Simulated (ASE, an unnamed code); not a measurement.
**Relaxing AlH2PbO2F3(011) slab (72 atoms)**

Aim: bring AlH2PbO2F3(011) slab (72 atoms) to a nearby minimum of the energy and see what moves.

Method: Kohn-Sham DFT, RPBE, PAW (set soft_2), plane waves, in the unnamed code.

## Step 1: Starting point

The cell holds 72 atoms: 8 Al, 16 H, 8 Pb, 16 O and 24 F. Its edges and angles: a = 10.114 Å, b = 10.354 Å, c = 21.324 Å, α = 90.0°, β = 90.0°, γ = 100.1°. It derives from AlH2PbO2F3 (P-1, COD entry). P-1 (COD entry) AlH2PbO2F3 (cell 5.057, 6.27, 6.821, 104.5, 90.68, 107.7), (011) slab of 2 repeat layers, 2 x 1 surface cells, 14 Å of vacuum; atoms within 2.31 Å of the bottom held; not relaxed, displaced by a Gaussian of 0.02 Å; bonds to H set to neutron lengths (C-H 1.089, N-H 1.015, O-H 0.983, B-H 1.19 Å) where the listed ones are shorter. Vacuum lies along c.

What the set-up can't give: Spin–orbit coupling is left out, which matters for the levels of the heavy elements.

## Step 2: Single point at the start

A single point comes first, to see the forces before anything moves.

input.yaml

```yaml
crystal:
  lattice:
    - [10.114, 0.0, 0.0]
    - [-1.82429, 10.19163, 0.0]
    - [0.0, 0.0, 21.32372]
  atoms:
    - { symbol: Al, position: [0.36789, 0.71661, 0.41047] }
    - { symbol: Al, position: [0.05625, 0.24714, 0.35965] }
    - { symbol: H, position: [0.05416, 0.61303, 0.44039] }
    - { symbol: H, position: [0.36938, 0.34807, 0.32745] }
    [... 62 atom lines left out ...]
    - { symbol: F, position: [0.65287, 0.26274, 0.55395] }
    - { symbol: F, position: [0.55523, 0.59519, 0.57853] }
    - { symbol: F, position: [0.6084, 0.04181, 0.60825] }
    - { symbol: F, position: [0.60136, 0.82062, 0.52256] }
    - { symbol: F, position: [0.78851, 0.0844, 0.51893] }
    - { symbol: F, position: [0.92253, 0.77515, 0.61344] }
kpoints:
  mp_grid: { grid: [2, 1, 1] }
hamiltonian:
  xc: rpbe
scf:
  occupations: { method: gaussian, width: 0.05 }
output:
  forces: true
```

Launch:

```sh
> dft run input.yaml --threads 4 --pin off --max-ram 8192MiB --backend cpu --events-out ev --progress --plain --runs-dir out
```

Elapsed: 46 s, on 4 threads of Arm Neoverse V2, shared host; peak memory 5.4 GiB.

The run gave:

| Property | Result |
| --- | --- |
| free energy | -128536.7320 eV |
| free energy per atom | -1785.2324 eV/atom |
| SCF cycles | 27 |
| r.m.s. force component | 1.039 eV/Å |
| longest force | 3.712 eV/Å |
| Fermi energy | -1.542 eV |

The r.m.s. force component of 1.0 eV/Å sets the starting point.

Length of the force by element:

```csv
element,coordination,atoms,mean length of the force (eV/Å),spread,least,most
Al,all,8,2.54,0.270,2.23,2.94
F,all,24,1.11,0.519,0.364,2.52
H,all,16,1.16,0.694,0.176,2.71
O,all,16,2.01,0.765,0.661,3.71
Pb,all,8,2.12,0.828,1.10,3.21
```

## Step 3: Relaxation

With the cell held, the atoms are moved downhill towards a nearby minimum.

input.yaml: that of step 2 with these lines changed.

```diff
@@ -15 +15,6 @@
   forces: true
+relax:
+  f_tol: 0.05
+  max_steps: 60
+  constraints:
+    - { sites: [0, 1, 3, 4, 5, 10, 11, 12, 13, 14, 15, 16, 17, 36, 37, 39, 40, 41, 46, 47, 48, 49, 50, 51, 52, 53], fix: xyz }
```

Elapsed: 5.1 min, on 4 threads; peak memory 5.5 GiB; 20 min of CPU time.

The steps of the relaxation:

| step | energy less that of the first step (eV) | largest force component, free atoms (eV/Å) |
| --- | --- | --- |
| 1 | 0.0000 | 3.1402 |
| 2 | -3.8019 | 1.7397 |
| 3 | -5.2520 | 0.8211 |
| 4 | -5.6594 | 0.4351 |
| 5 | -5.8580 | 0.2509 |
| 6 | -5.9162 | 0.1516 |
| 7 | -5.9401 | 0.0710 |
| 8 | -5.9298 | 0.1496 |
| 9 | -5.9445 | 0.0954 |
| 10 | -5.9494 | 0.0401 |

Relaxation step 8 was tried and not accepted.

The atoms that moved most (Å):

| atom | dx | dy | dz | length |
| --- | --- | --- | --- | --- |
| O64 | -0.498 | 0.522 | -0.126 | 0.733 |
| O28 | -0.528 | 0.482 | -0.110 | 0.723 |
| H57 | -0.320 | 0.121 | 0.581 | 0.675 |
| H21 | -0.302 | 0.051 | 0.534 | 0.615 |
| O27 | -0.385 | 0.104 | 0.418 | 0.578 |
| O63 | -0.348 | 0.075 | 0.389 | 0.527 |
| F70 | -0.049 | 0.066 | 0.490 | 0.496 |
| F33 | -0.328 | 0.021 | 0.335 | 0.470 |

The relaxation changed the energy by -82.6 meV/atom, and atoms moved by 0.30 Å r.m.s., 0.73 Å at most.

## Step 4: Local order after relaxation

Normalised to the volume that the atoms fill. g(r), total and by pair (bins of 0.2 Å):

```
r (Å)  total   F-F   F-H   F-O  F-Al  F-Pb   H-H
 0.90   2.00  0.00  0.00  0.00  0.00  0.00  0.00
 1.10   0.13  0.00  0.00  0.00  0.00  0.00  0.00
 1.30   0.00  0.00  0.00  0.00  0.00  0.00  0.00
 1.50   0.00  0.00  0.00  0.00  0.00  0.00  0.00
 1.70   1.06  0.00  4.63  0.00  5.10  0.00  0.00
 1.90   1.40  0.00  0.59  0.00  9.12  0.00  0.00
 2.10   0.20  0.00  0.00  0.00  0.00  0.00  0.00
 2.30   0.22  0.00  0.00  0.00  0.00  0.70  0.00
 2.50   1.15  2.50  0.00  1.23  0.00  2.47  0.00
 2.70   1.76  2.25  0.90  5.29  0.00  1.89  1.56
 2.90   1.41  1.27  2.80  0.85  0.00  1.42  2.17
 3.10   0.99  0.82  1.76  0.69  0.00  1.90  0.91
 3.30   1.03  0.36  1.45  1.00  0.00  1.44  0.85
 3.50   0.76  0.32  1.31  0.17  0.32  0.31  0.49
 3.70   0.76  0.76  0.07  1.56  0.28  0.72  0.00
 3.90   0.78  1.22  0.25  0.93  2.14  0.66  0.37
 4.10   1.05  0.64  0.82  0.29  1.31  0.93  1.39
 4.30   0.69  0.35  1.53  0.31  0.22  0.86  0.95
 4.50   0.61  1.34  0.69  0.20  0.87  0.40  0.59
 4.70   0.55  0.30  0.31  0.63  1.88  0.98  0.00
 4.90   0.66  0.88  0.20  1.46  1.73  0.91  0.00
 5.10   1.14  1.63  0.60  1.52  0.69  1.07  2.06
 5.30   0.67  0.56  1.05  1.06  0.43  0.42  0.53
 5.50   0.82  0.39  1.54  1.21  0.13  0.26  1.47
 5.70   0.85  0.91  1.06  0.70  1.08  0.36  1.17
 5.90   0.87  0.72  0.97  0.54  1.37  0.85  0.77
 6.10   0.69  0.46  0.93  0.37  0.11  0.84  0.79
 6.30   0.62  0.83  0.32  0.35  0.70  0.35  0.74
```

## Step 5: Single point at the relaxed geometry

One more single point at the end of the walk gives the fuller output and checks the residual forces.

input.yaml

```yaml
crystal:
  lattice:
    - [10.114, 0.0, 0.0]
    - [-1.82429, 10.19163, 0.0]
    - [0.0, 0.0, 21.32372]
  atoms:
    - { symbol: Al, position: [0.36789, 0.71661, 0.41047] }
    - { symbol: Al, position: [0.05625, 0.24714, 0.35965] }
    - { symbol: H, position: [0.06021, 0.61342, 0.45333] }
    - { symbol: H, position: [0.36938, 0.34807, 0.32745] }
    [... 62 atom lines left out ...]
    - { symbol: F, position: [0.63343, 0.25189, 0.54738] }
    - { symbol: F, position: [0.55533, 0.60882, 0.59624] }
    - { symbol: F, position: [0.58294, 0.04888, 0.62435] }
    - { symbol: F, position: [0.59765, 0.82706, 0.54552] }
    - { symbol: F, position: [0.77413, 0.07209, 0.53699] }
    - { symbol: F, position: [0.89322, 0.78292, 0.6225] }
kpoints:
  mp_grid: { grid: [2, 1, 1] }
hamiltonian:
  xc: rpbe
scf:
  occupations: { method: gaussian, width: 0.05 }
output:
  forces: true
  populations: true
  dos:
    method: { smearing: { sigma: 0.08 } }
    de: 0.1
    projected: { site_lists: { Al: [Al], F: [F], H: [H], O: [O], Pb: [Pb] } }
  eigenvalues: true
  write_density: true
  write_potential: true
  volumetric_format: npy
```

The job ended after 65 s (4 threads; peak memory 5.5 GiB; 4.3 min of CPU time).

The program notes that the exchange-correlation potential is rough where the density is thin.

Read from the output:

| Item | Value |
| --- | --- |
| free energy | -128542.6814 eV |
| free energy per atom | -1785.3150 eV/atom |
| SCF cycles | 27 |
| r.m.s. force component | 0.5285 eV/Å |
| longest force | 3.005 eV/Å |
| Fermi energy | -2.233 eV |
| levels partly filled by over 2 per cent | 6 |
| spilling of the projection | 0.005316 |

Length of the force by element:

```csv
element,coordination,atoms,mean length of the force (eV/Å),spread,least,most
Al,all,8,1.09,1.20,0.0282,3.01
F,all,24,0.508,0.556,0.0071,1.53
H,all,16,0.380,0.597,0.0025,1.79
O,all,16,0.518,0.915,0.0041,2.73
Pb,all,8,0.0193,0.0084,0.005,0.0312
```

Löwdin charges by element (they lack the spilled electrons, 0.031 e an atom on average):

| element | coordination | atoms | mean charge (e) | spread | least | most |
| --- | --- | --- | --- | --- | --- | --- |
| Al | all | 8 | 1.36 | 0.041 | 1.31 | 1.41 |
| F | all | 24 | -0.518 | 0.0334 | -0.565 | -0.423 |
| H | all | 16 | 0.362 | 0.0833 | 0.141 | 0.410 |
| O | all | 16 | -0.714 | 0.0264 | -0.734 | -0.648 |
| Pb | all | 8 | 1.18 | 0.069 | 1.06 | 1.23 |

States in the cell by windows of 1 eV, zero at the Fermi level; the larger projections on atomic orbitals stand beside the total:

| from (eV) | to (eV) | total | F p | O p | Pb p | Pb s |
| --- | --- | --- | --- | --- | --- | --- |
| -10 | -8 | 0.0 | 0.0 | 0.0 | 0.0 | 0.0 |
| -8 | -7 | 12.0 | 1.8 | 4.2 | 0.1 | 4.1 |
| -7 | -6 | 18.0 | 3.9 | 6.4 | 0.1 | 4.5 |
| -6 | -5 | 21.9 | 8.4 | 7.6 | 0.4 | 1.4 |
| -5 | -4 | 28.5 | 20.3 | 3.9 | 0.8 | 0.6 |
| -4 | -3 | 48.4 | 36.2 | 7.7 | 1.5 | 0.5 |
| -3 | -2 | 53.5 | 35.2 | 14.1 | 1.2 | 0.9 |
| -2 | -1 | 42.5 | 17.9 | 21.0 | 1.3 | 1.2 |
| -1 | 0 | 31.3 | 11.8 | 14.9 | 1.2 | 1.4 |
| 0 | 1 | 3.9 | 0.7 | 1.4 | 0.1 | 0.1 |
| 1 | 3 | 0.0 | 0.0 | 0.0 | 0.0 | 0.0 |
| 3 | 4 | 11.7 | 0.6 | 0.5 | 6.5 | 0.1 |
| 4 | 5 | 11.0 | 0.4 | 0.7 | 8.2 | 0.1 |

The curve was stored every 0.10 eV, coarse against its broadening of 0.08 eV, so these counts are rough.

Between -23 and -10 eV lie 160 more states.

The levels nearest the highest filled one (over half full), pooled over k-points and spins:

| level less the highest filled one (eV) | occupation |
| --- | --- |
| -0.132 | 2 |
| -0.0502 | 1.93 |
| -0.021 | 1.66 |
| -0.0205 | 1.65 |
| -0.0061 | 1.41 |
| 0 | 1.28 |
| 0.0821 | 0.05 |
| 0.0944 | 0.021 |
| 0.323 | 0 |
| 3.34 | 0 |
| 3.35 | 0 |
| 3.47 | 0 |

Planar average of the electrostatic potential energy along the normal, with the Fermi level as zero, after a running mean with a triangular window 4 Å wide at its base:

```csv
height (Å),potential energy (eV)
0.0,6.14
0.6,6.23
1.2,6.32
1.8,6.41
2.4,6.50
3.0,6.59
3.7,6.70
4.3,6.78
4.9,6.81
5.5,6.57
6.1,5.88
6.7,4.59
7.3,2.97
7.8,1.37
8.4,0.01
9.0,-0.92
9.6,-1.47
10.2,-1.53
11.0,-1.16
11.6,-0.85
12.1,-0.93
12.7,-1.34
13.3,-1.69
13.9,-1.30
14.5,0.06
15.1,1.99
15.7,3.75
16.3,4.88
16.9,5.37
17.5,5.53
18.2,5.66
18.8,5.75
19.4,5.84
20.0,5.93
20.6,6.02
21.2,6.11
```

Mean Löwdin charges: Al +1.36, F -0.52, H +0.36, O -0.71, Pb +1.18 e (they miss 0.53 % of the electrons, so they add up to more than the cell's charge). The potential slopes across the vacuum by 0.15 eV/Å: the slab bears a dipole, and with periodic images along the normal there is no flat vacuum level to read.

## Step 6: Outcome

```
energy change in the relaxation : -82.63 meV/atom
r.m.s. displacement             : 0.296 Å
largest displacement            : 0.733 Å
free energy per atom            : -1785.3150 eV/atom
r.m.s. force component          : 0.5285 eV/Å
wall time of the 3 DFT runs     : 6.9 min
```

Relaxation lowers the energy by 82.6 meV/atom and moves atoms by 0.30 Å r.m.s.; the r.m.s. force component goes from 1.0 to 0.53 eV/Å, held atoms included. First to last step the energy falls by 5.949 eV; the largest move, 0.73 Å, is that of O64, with 1 other atom within 2 % of it. 6 levels are partly filled by over 2 % (on the run's k-points), and the list of levels jumps by 3.0 eV between +0.32 and +3.34 eV: the Fermi level sits among few, sparse states, as at a band edge, among defect levels or in a metal whose levels bunch into shells on a coarse mesh.

What to keep in mind: The slab bears a dipole and has periodic images along its normal, so a spurious field crosses the vacuum. 26 atoms were held in place, and force statistics include the forces on them.

[Logs are printed without paths, hosts, clocks, repeated set-up lines and the standing remarks that a program may print on its own settings, such as how far it seeks lower states.]

[Hosts, paths, dates, database ids (printed as entryN), source tags and the programs' standing remarks are cut or masked in the printed files.]
